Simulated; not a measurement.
# NiSe2 (model structure) sheet: optical absorption

Aim: how much light one layer of NiSe2 (model structure) absorbs, and at which energies. The structure is a model built here, which may or may not match a known phase.

Program: an electronic-structure code. Level of theory: DFT, PBE, plane-wave PAW, default files, scalar-relativistic, independent-particle optical response without local fields. Results are calculated unless marked as measured.

## 1. The structure

The cell holds 3 atoms: 2 Se and 1 Ni. Its edges and angles: a = 3.617 Å, b = 3.617 Å, c = 28.717 Å, α = 90.0°, β = 90.0°, γ = 120.0°. All Pt replaced by Ni in a single layer of PtSe2. Vacuum lies along c. The height across the vacuum is the one that the program set for its solve, not the one typed.

## 2. Relaxation

Spectra hang on bond lengths, so the cell is first brought to its minimum.

This step: DFT, PBE, plane-wave PAW, default files, scalar-relativistic, relaxation.

input.yaml reads:

```yaml
crystal:
  lattice:
    - [3.61703404, 0.0, 0.0]
    - [-1.80851702, 3.13244336, 0.0]
    - [0.0, 0.0, 18.531]
  atoms:
    - { symbol: Se, position: [0.0, 0.0, 0.56632942] }
    - { symbol: Se, position: [0.66666667, 0.33333333, 0.43367058] }
    - { symbol: Ni, position: [0.33333333, 0.66666667, 0.5], spin: 1.0 }
  periodic: [true, true, false]
magnetization:
  spin_polarized: true
kpoints:
  mp_grid: { grid: [9, 9, 1] }
scf:
  occupations: { method: fermi_dirac, width: 0.05 }
hamiltonian:
  xc: pbe
  pseudopotentials: { kind: paw }
output:
  forces: true
  stress: true
relax:
  f_tol: 0.02
  max_steps: 50
  cell: {}
```

Run with:

```sh
> dft run input.yaml --threads 4 --pin off --max-ram 8192MiB --backend cpu --events-out ev --progress --plain --runs-dir out
```

Numbers of over 12 decimals in the logs are rounded to 6 here.

What it wrote:

```text
Warning: crystal.periodic: the lattice vector that does not repeat stood 0.000° off the slab's normal, 18.531 Å along it as the deck builds it. The run solves the slab on a vector along the normal, 28.717 Å long, with every atom where it was (on the deck's vector they left 16.07 Å outside them, and the widest stretch free of ions among them is 1.23 Å). A fractional position that the run reports is one of the run's ce [...]
crystal.periodic: the lattice vector that does not repeat stood 0.000° off the slab's normal, 18.531 Å along it as the deck builds it. The run solves the slab on a vector along the normal, 28.717 Å long, with every atom where it was (on the deck's vector they left 16.07 Å outside them, and the widest stretch free of ions among them is 1.23 Å). A fractional position that the run reports is one of the run's cell, which [...]
Engine: dft, aarch64-unknown-linux-gnu
Pseudopotentials: kind: paw
Pseudopotential: Se, paw, valence charge 16, recommended cutoff 420 eV (normal), Se.paw
Pseudopotential: Ni, paw, valence charge 18, recommended cutoff 420 eV (normal), Ni.paw
Functional definition: PBE
  parameter kappa = 0.804
  parameter beta = 0.066725
  exchange = pbe_x(kappa = kappa, mu = beta*pi^2/3)
  correlation = pbe_c(beta = beta)
Crystal: 3 atoms, lattice volume = 325.364 Å³
Basis set: ecut = 420 eV, 6275 PW (Γ), exchange–correlation on 50×50×384 points (8 copies of the dense FFT grid, shifted against one another)
Bands: 31, of which v1, the nominal top of the filled ones, is band 25 counted from 1 (24 counted from 0)
Symmetry: 12 space group operations
Space group: P-3m1 (ITA 164), of the structure as read, at distance tolerance 6.9e-5 Å
Magnetic group: BNS 164.85 (UNI 1315), of the structure as read, at distance tolerance 6.9e-5 Å
k-points: 12 of 81
Non-local potential: Se, projectors of the file, l = 0: 2, l = 1: 2, l = 2: 3, l = 3: 1
Non-local potential: Ni, projectors of the file, l = 0: 3, l = 1: 2, l = 2: 3, l = 3: 1
PAW form: soft (Blöchl's): semilocal exchange-correlation on the pseudo side does not see the compensation charge
PAW one-centre angular grid: Se, 590 points (default); XC on 64 Gauss nodes
PAW one-centre angular grid: Ni, 590 points (default); XC on 64 Gauss nodes
Initial density: superposition of atomic densities (neutral atoms: chi_scale 0, normalization atom)
Starting moments: Σ|m| = 1 μB on 1 of 3 sites
Initial wavefunctions: pseudopotential atomic-orbital guess
Functional: x = pbe(κ = 0.804, μ = 0.219515), c = pbe(β = 0.066725)
iter 1 solved again at ethr=1.11e-3 eV; its pass at ethr=3.10e-3 eV (dr2=5.57e-1 eV) is discarded
SCF iter   1: F=—  HF=-16777.122441 eV  |F-HF|=—  |Δ(HF+E_count)|=         —  Δρ=1.71e-2 (↑1.51e-2 ↓1.71e-2)  dr2=5.82e-1  dr2_m=5.02e-1  M=0.041 μB ∫|m|=0.884 μB  β_m=0.30  ethr=1.11e-3  ⟨swp⟩=2.0  Hψ=6047  notcnv=0
Mixer restart at iter 1: flushing history
preconditioner: auto → Resta (q_TF=auto, 1.997 Å⁻¹)  ε∞=2.1  [insulator: Δε(μ)=0.178 eV  Ē_g=9.298 eV  σ=0.050 eV  W_gap=0.66  n_scr=18 (ndim 8)  ℏωp=9.7 eV  f_vac=0.783  D(μ)=0.73/eV (n_scr^D=4)  ε∞_Penn≈2.1  vacuum switching on, ρ_ref=6.3e-3 e/Å³]
spin=Collinear: Resta preconditioning applied to the charge; magnetization (m = ρ↑ − ρ↓) channel mixes plain (no charge-response kernel on spin).
SCF iter   2: F=—  HF=-16777.562594 eV  |F-HF|=—  |Δ(HF+E_count)|=   4.40e-1  Δρ=1.55e-2 (↑9.90e-3 ↓1.55e-2)  dr2=3.97e-1  dr2_m=3.60e-1  M=0.010 μB ∫|m|=0.779 μB  β_m=0.65  ethr=1.11e-3  ⟨swp⟩=3.3  Hψ=1212  notcnv=0  defer=3
SCF iter   3: F=—  HF=-16779.022290 eV  |F-HF|=—  |Δ(HF+E_count)|=    1.46e0  Δρ=2.20e-2 (↑2.20e-2 ↓1.22e-2)  dr2=2.63e0  dr2_m=7.36e-2  M=0.000 μB ∫|m|=0.412 μB  β_m=0.27  ethr=7.94e-4  ⟨swp⟩=6.1  Hψ=2251  notcnv=0  defer=11  recentre
SCF iter   4: F=—  HF=-16778.377617 eV  |F-HF|=—  |Δ(HF+E_count)|=   6.45e-1  Δρ=7.54e-3 (↑5.86e-3 ↓7.54e-3)  dr2=5.99e-2  dr2_m=1.20e-1  M=0.002 μB ∫|m|=0.507 μB  β_m=0.54  ethr=7.94e-4  ⟨swp⟩=4.0  Hψ=2073  notcnv=0  defer=9
SCF iter   5: F=—  HF=-16778.572841 eV  |F-HF|=—  |Δ(HF+E_count)|=         —  Δρ=3.67e-3 (↑3.67e-3 ↓1.89e-3)  dr2=1.64e-2  dr2_m=2.02e-2  M=-0.000 μB ∫|m|=0.097 μB  β_m=0.54  ethr=1.20e-4  ⟨swp⟩=4.2  Hψ=1890  notcnv=0  defer=6
SCF iter   6: F=—  HF=-16778.570928 eV  |F-HF|=—  |Δ(HF+E_count)|=   1.91e-3  Δρ=1.75e-3 (↑1.75e-3 ↓9.97e-4)  dr2=1.84e-2  dr2_m=1.34e-3  M=-0.000 μB ∫|m|=0.035 μB  β_m=0.68  ethr=3.27e-5  ⟨swp⟩=2.2  Hψ=1087  notcnv=0  defer=8
SCF iter   7: F=—  HF=-16778.578387 eV  |F-HF|=—  |Δ(HF+E_count)|=   7.46e-3  Δρ=7.33e-4 (↑7.33e-4 ↓2.10e-4)  dr2=2.12e-3  dr2_m=2.36e-4  M=0.000 μB ∫|m|=0.013 μB  β_m=0.75  ethr=3.27e-5  ⟨swp⟩=2.5  Hψ=1151  notcnv=0  defer=8
SCF iter   8: F=—  HF=-16778.578353 eV  |F-HF|=—  |Δ(HF+E_count)|=   3.41e-5  Δρ=2.22e-4 (↑1.02e-4 ↓2.22e-4)  dr2=3.18e-4  dr2_m=1.27e-5  M=-0.000 μB ∫|m|=0.001 μB  β_m=0.82  ethr=4.24e-6  ⟨swp⟩=2.2  Hψ=1017  notcnv=0  defer=8
SCF iter   9: F=—  HF=-16778.578348 eV  |F-HF|=—  |Δ(HF+E_count)|=   4.68e-6  Δρ=9.37e-5 (↑2.39e-5 ↓9.37e-5)  dr2=3.69e-5  dr2_m=3.87e-6  M=0.000 μB ∫|m|=0.001 μB  β_m=0.80  ethr=6.37e-7  ⟨swp⟩=3.0  Hψ=1181  notcnv=0  defer=8
SCF iter  10: F=—  HF=-16778.578346 eV  |F-HF|=—  |Δ(HF+E_count)|=   2.01e-6  Δρ=4.32e-5 (↑1.21e-5 ↓4.32e-5)  dr2=8.89e-6  dr2_m=7.39e-7  M=0.000 μB ∫|m|=0.000 μB  β_m=0.83  ethr=7.38e-8  ⟨swp⟩=2.7  Hψ=1078  notcnv=0  defer=8
SCF iter  11: F=—  HF=-16778.578346 eV  |F-HF|=—  |Δ(HF+E_count)|=   1.64e-7  Δρ=1.11e-5 (↑6.11e-6 ↓1.11e-5)  dr2=7.85e-7  dr2_m=1.96e-8  M=-0.000 μB ∫|m|=0.000 μB  β_m=0.81  ethr=1.78e-8  ⟨swp⟩=2.2  Hψ=1012  notcnv=0  defer=8
SCF iter  12: F=—  HF=-16778.578346 eV  |F-HF|=—  |Δ(HF+E_count)|=   1.38e-7  Δρ=9.09e-7 (↑4.86e-7 ↓9.09e-7)  dr2=4.51e-9  dr2_m=3.08e-10  M=-0.000 μB ∫|m|=0.000 μB  β_m=0.91  ethr=1.57e-9  ⟨swp⟩=2.6  Hψ=1052  notcnv=0  defer=8
SCF iter  13: F=-16778.578346 eV  HF=-16778.578346 eV  |F-HF|=3.63e-8  |Δ(HF+E_count)|=   2.92e-9  Δρ=1.89e-6 (↑1.89e-6 ↓1.81e-6)  dr2=3.81e-8  dr2_m=7.42e-12  M=0.000 μB ∫|m|=0.000 μB  ethr=9.03e-12  ⟨swp⟩=3.1  Hψ=2860  notcnv=0
WARN: the starting moments were not kept: the SCF closed with an absolute magnetisation of 1.6e-6 μB, where they sum to 1 μB in size (1 site). That is at most 0.1 of that sum. Measured as dr2_m measures the in/out step, that magnetisation stands 2.3e-13 eV from none, at or under the dr2_threshold of 1.0e-7 eV: it is no larger than a step whose dr2_m would equal this threshold. The system may hold no moment; this SCF  [...]
SCF 1 converged in 13 iterations: F = -16778.578346 eV  dr2 = 3.81e-8
[...]
the starting moments were not kept: the SCF closed with an absolute magnetisation of 1.0e-5 μB, where they sum to 1 μB in size (1 site). That is at most 0.1 of that sum. Measured as dr2_m measures the in/out step, that magnetisation stands 6.3e-11 eV from none, at or under the dr2_threshold of 3.0e-7 eV: it is no larger than a step whose dr2_m would equal this threshold.
SCF 3 converged in 8 iterations: F = -16778.613987 eV  dr2 = 3.59e-9
relax step   3: F+E_penalty+E_count = -16778.61398701 eV  Δ(F+E_penalty+E_count) = -5.167e-3 eV  max|allowed force component| = 7.397e-3 eV/Å  Δτ_max = 0.0068 Å  P = +0.072 N/m  Ω = 310.389 Å³  energy of the carried Pulay correction = +3.273e-4 eV  fix = [c, alpha, beta]  reactions: c +0.000 N/m  (8 SCF iters, dr2 threshold 3.00e-7 eV, accepted)
[...]
relax step   4: F+E_penalty+E_count = -16778.61400649 eV  Δ(F+E_penalty+E_count) = -1.948e-5 eV  max|allowed force component| = 1.782e-3 eV/Å  Δτ_max = 0.0002 Å  P = -0.003 N/m  Ω = 310.777 Å³  energy of the carried Pulay correction = +3.186e-4 eV  fix = [c, alpha, beta]  reactions: c -0.000 N/m  (9 SCF iters, dr2 threshold 8.46e-9 eV, accepted)
Basis set: ecut = 420 eV, 6065 PW (Γ), exchange–correlation on 48×48×384 points (8 copies of the dense FFT grid, shifted against one another)
Initial wavefunctions: pseudopotential atomic-orbital guess (no wavefunctions were taken with the density)
iter 1 solved again at ethr=6.70e-7 eV; its pass at ethr=3.10e-3 eV (dr2=3.35e-4 eV) is discarded
SCF iter   1: F=—  HF=-16778.613576 eV  |F-HF|=—  |Δ(HF+E_count)|=         —  Δρ=1.68e-5 (↑1.68e-5 ↓1.67e-5)  dr2=2.97e-6  dr2_m=6.29e-14  M=-0.000 μB ∫|m|=0.000 μB  β_m=0.65  ethr=6.70e-7  ⟨swp⟩=5.4  Hψ=7000  notcnv=0
preconditioner: auto → Resta (q_TF=auto, 2.012 Å⁻¹)  ε∞=2.1  [insulator: Δε(μ)=0.175 eV  Ē_g=9.299 eV  σ=0.050 eV  W_gap=0.65  n_scr=18 (ndim 8)  ℏωp=9.9 eV  f_vac=0.786  D(μ)=0.48/eV (n_scr^D=4)  ε∞_Penn≈2.1  vacuum switching on, ρ_ref=6.3e-3 e/Å³]
spin=Collinear: Resta preconditioning applied to the charge; magnetization (m = ρ↑ − ρ↓) channel mixes plain (no charge-response kernel on spin).
SCF iter   2: F=—  HF=-16778.613639 eV  |F-HF|=—  |Δ(HF+E_count)|=   6.30e-5  Δρ=8.24e-6 (↑8.23e-6 ↓8.24e-6)  dr2=6.92e-7  dr2_m=1.71e-14  M=-0.000 μB ∫|m|=0.000 μB  β_m=0.45  ethr=5.94e-9  ⟨swp⟩=3.1  Hψ=1594  notcnv=0
SCF iter   3: F=—  HF=-16778.613639 eV  |F-HF|=—  |Δ(HF+E_count)|=   6.21e-7  Δρ=6.80e-6 (↑6.80e-6 ↓6.80e-6)  dr2=3.08e-7  dr2_m=6.01e-15  M=-0.000 μB ∫|m|=0.000 μB  β_m=0.43  ethr=1.38e-9  ⟨swp⟩=3.0  Hψ=1630  notcnv=0
SCF iter   4: F=—  HF=-16778.613639 eV  |F-HF|=—  |Δ(HF+E_count)|=   1.15e-8  Δρ=1.88e-6 (↑1.87e-6 ↓1.88e-6)  dr2=3.08e-8  dr2_m=1.57e-13  M=-0.000 μB ∫|m|=0.000 μB  β_m=0.42  ethr=6.16e-10  ⟨swp⟩=3.3  Hψ=1255  notcnv=0
SCF iter   5: F=—  HF=-16778.613639 eV  |F-HF|=—  |Δ(HF+E_count)|=   1.54e-7  Δρ=2.30e-6 (↑2.29e-6 ↓2.30e-6)  dr2=6.12e-8  dr2_m=4.00e-15  M=-0.000 μB ∫|m|=0.000 μB  β_m=0.42  ethr=6.15e-11  ⟨swp⟩=2.8  Hψ=1186  notcnv=0
SCF iter   6: F=—  HF=-16778.613640 eV  |F-HF|=—  |Δ(HF+E_count)|=   2.35e-7  Δρ=1.99e-6 (↑1.98e-6 ↓1.99e-6)  dr2=4.16e-8  dr2_m=7.34e-14  M=-0.000 μB ∫|m|=0.000 μB  β_m=0.43  ethr=6.15e-11  ⟨swp⟩=3.0  Hψ=1524  notcnv=0
SCF iter   7: F=—  HF=-16778.613640 eV  |F-HF|=—  |Δ(HF+E_count)|=   8.84e-8  Δρ=6.48e-7 (↑6.37e-7 ↓6.48e-7)  dr2=4.53e-9  dr2_m=1.20e-13  M=0.000 μB ∫|m|=0.000 μB  β_m=0.66  ethr=6.15e-11  ⟨swp⟩=3.0  Hψ=1536  notcnv=0
SCF iter   8: F=—  HF=-16778.613640 eV  |F-HF|=—  |Δ(HF+E_count)|=   6.06e-9  Δρ=1.42e-7 (↑1.42e-7 ↓1.40e-7)  dr2=1.33e-10  dr2_m=6.38e-15  M=0.000 μB ∫|m|=0.000 μB  β_m=0.75  ethr=9.06e-12  ⟨swp⟩=3.0  Hψ=1645  notcnv=0
SCF iter   9: F=—  HF=-16778.613640 eV  |F-HF|=—  |Δ(HF+E_count)|=  1.78e-10  Δρ=4.00e-8 (↑4.00e-8 ↓3.93e-8)  dr2=1.34e-11  dr2_m=4.39e-16  M=0.000 μB ∫|m|=0.000 μB  β_m=0.85  ethr=1.00e-12  ⟨swp⟩=2.0  Hψ=1024  notcnv=0
SCF iter  10: F=-16778.613640 eV  HF=-16778.613640 eV  |F-HF|=4.37e-11  |Δ(HF+E_count)|=  1.46e-11  Δρ=2.12e-8 (↑2.12e-8 ↓2.11e-8)  dr2=4.58e-12  dr2_m=7.19e-18  M=0.000 μB ∫|m|=0.000 μB  ethr=1.00e-12  ⟨swp⟩=7.5  Hψ=4077  notcnv=0
the starting moments were not kept: the SCF closed with an absolute magnetisation of 2.7e-9 μB, where they sum to 1 μB in size (1 site). That is at most 0.1 of that sum. Measured as dr2_m measures the in/out step, that magnetisation stands 6.0e-18 eV from none, at or under the dr2_threshold of 1.9e-11 eV: it is no larger than a step whose dr2_m would equal this threshold.
SCF 5 converged in 10 iterations: F = -16778.613640 eV  dr2 = 4.58e-12
relax step   5: F+E_penalty+E_count = -16778.61363967 eV  Δ(F+E_penalty+E_count) = +3.668e-4 eV  max|allowed force component| = 1.661e-3 eV/Å  Δτ_max = 0.0000 Å  P = +0.000 N/m  Ω = 310.777 Å³  fix = [c, alpha, beta]  reactions: c +0.000 N/m  stress off target by 3.22e-4 N/m on what of the cell is left free  SCF on the basis re-selected at this cell (its energy is not comparable with the rows above)  (10 SCF iters)
basis re-selected at this cell: Δ(F+E_penalty+E_count) = +3.668e-4 eV, ΔP = +0.004 N/m vs the last step (what re-selecting the basis moved, of the pressure what is left beyond the Pulay correction that the steps carried, after the strain that the cell walked since its last selection, with what the two solves' SCF thresholds leave and, on support functions, any second-order correction that the steps lacked; it is no measure of the basis error at this ecutwfc). The dense FFT grid was sized anew with the basis: this SCF ran on 24×24×192 points, the steps before it on 25×25×192, so part of this shift can come from that change (see relax.cell in the input reference). [rest of the remark cut]
SCF converged after 10 iterations
Magnetization: 0.0000 μB (25.0000 up, 25.0000 down)
Absolute magnetization: 0.0000 μB (∫|ρ↑−ρ↓|, with the PAW one-centre terms)
Spin contamination: 0.0000 ħ² per cell (⟨S²⟩ above its minimum at these occupations)
Per-site moments (μB) at R_I (Å): [(-3.5839134223226637e-10, 0.985967), (-3.5839089902639867e-10, 0.985967), (1.2872250642124525e-9, 0.985967)]
Free energy (F): -16778.613640 eV
Harris-Foulkes:  -16778.613640 eV  (|F-HF|=4.37e-11)
Internal energy: -16778.609077 eV  (E = F + TS)
E sigma→0 (E₀):  -16778.611358 eV
Entropy (-TS):   -0.004563 eV (-1.521 meV/atom)
Fermi energy:    -4.965799 eV
--- Per-component energies (eV) ---
  E_band       = -1910.243285
  E_kinetic    = 517.744527
  E_local      = -132590.601545  (includes V_loc(G=0)·N_el)
  E_nonlocal   = -556.312701
  E_hartree    = 65555.154966
  E_xc         = -292.499992
  E_vxc        = -304.749958  (∫ρ·V_xc dr)
  E_paw        = -5451.914328  (= ΣΔE_a)
  E_vpaw       = -86.633159  (= ΣTr[D̂ρ^β])
  E_aug_tail   = -0.000649  (compensation charges beyond the density's cutoff)
  E_ewald      = 56039.820646
  E_smearing   = -0.004563  (= −TS)
  E_closure    = -0.000000  (closes the sum)
  Σ components = -16778.613640   (vs F -16778.613640, Δ=0.00e0)
--- Forces (eV/Å), atoms counted from 1 ---
  atom   1  Se    -0.00000000    -0.00000000    -0.00166057
  atom   2  Se     0.00000000     0.00000000     0.00166057
  atom   3  Ni     0.00000000     0.00000000     0.00000000
  max |Σ_I F_I| component: 5.78e-19 eV/Å
--- 2D stress c σ (N/m, compression-positive) ---
        0.000322      -0.000000      -0.000000
        0.000000       0.000322      -0.000000
       -0.000000      -0.000000       0.000000
  P = ½ c Tr σ = 0.0003 N/m
--- Relaxed structure (4 steps of the walk, 4 accepted, 1 SCFs on fresh bases) ---
  F+E_penalty+E_count = -16778.61363967 eV   max|allowed force component| = 1.661e-3 eV/Å   (the final SCF, on the basis selected at the relaxed cell)
  cell:  # Å, volume = 310.7772 Å³
    - [3.535027, 0, 0]
    - [-1.767514, 3.061423, 0]
    - [0, 0, 28.71660192808]
  atoms:
    - { symbol: Se, position: [-3.0520254211832817e-19, 0, 0.365975] }
    - { symbol: Se, position: [0.666667, 0.333333, 0.279331] }
    - { symbol: Ni, position: [0.333333, 0.666667, 0.322653] }
```

The job ended after 23 s (4 threads of Arm Neoverse V2, shared host; peak memory 0.78 GiB; 87 s of CPU time).

With the open boundary the program solves in a cell lengthened to 28.7 Å along the normal; volumes below are of that cell.

Relaxation path:

| step | energy less that of the first step (eV) | largest force component (eV/Å) | volume (Å³) |
| --- | --- | --- | --- |
| 1 | 0.0000 | 0.2210 | 325.36 |
| 2 | -0.0305 | 0.0827 | 316.27 |
| 3 | -0.0356 | 0.0074 | 310.39 |
| 4 | -0.0357 | 0.0018 | 310.78 |
| 5* | -0.0353 | 0.0017 | 310.78 |

Relaxation steps marked * repeat the geometry before them on a plane-wave basis chosen anew for their cell, so energy and pressure can jump there.

The run keeps the 12 symmetry operations that it works with, so distortions that break them were not tested.

| cell as run | before | after | change |
| --- | --- | --- | --- |
| a (Å) | 3.617 | 3.535 | -2.3 % |
| b (Å) | 3.617 | 3.535 | -2.3 % |

The atoms that moved most (Å, along periodic axes as changes of fractional coordinates times the final cell, across vacuum about the mean position):

| atom | dx | dy | dz | length |
| --- | --- | --- | --- | --- |
| Se1 | 0.000 | 0.000 | 0.015 | 0.015 |
| Se2 | 0.000 | 0.000 | -0.015 | 0.015 |

Final coordinates:

```
Se Ni
1.0
     3.53503    0.00000    0.00000
    -1.76751    3.06142    0.00000
     0.00000    0.00000   28.71660
Se Ni
2 1
Direct
  0.00000 0.00000 0.36598
  0.66667 0.33333 0.27933
  0.33333 0.66667 0.32265
```

The relaxation ends with a largest force component of 0.0017 eV/Å. The starting moments have collapsed: the run ends non-magnetic.

[end of part 1 of 2]

[Logs are printed without paths, hosts, clocks, repeated set-up lines and the standing remarks that a program may print on its own settings, such as how far it seeks lower states.]

[Hosts, paths, dates, database ids (printed as entryN), source tags and the programs' standing remarks are cut or masked in the printed files.]
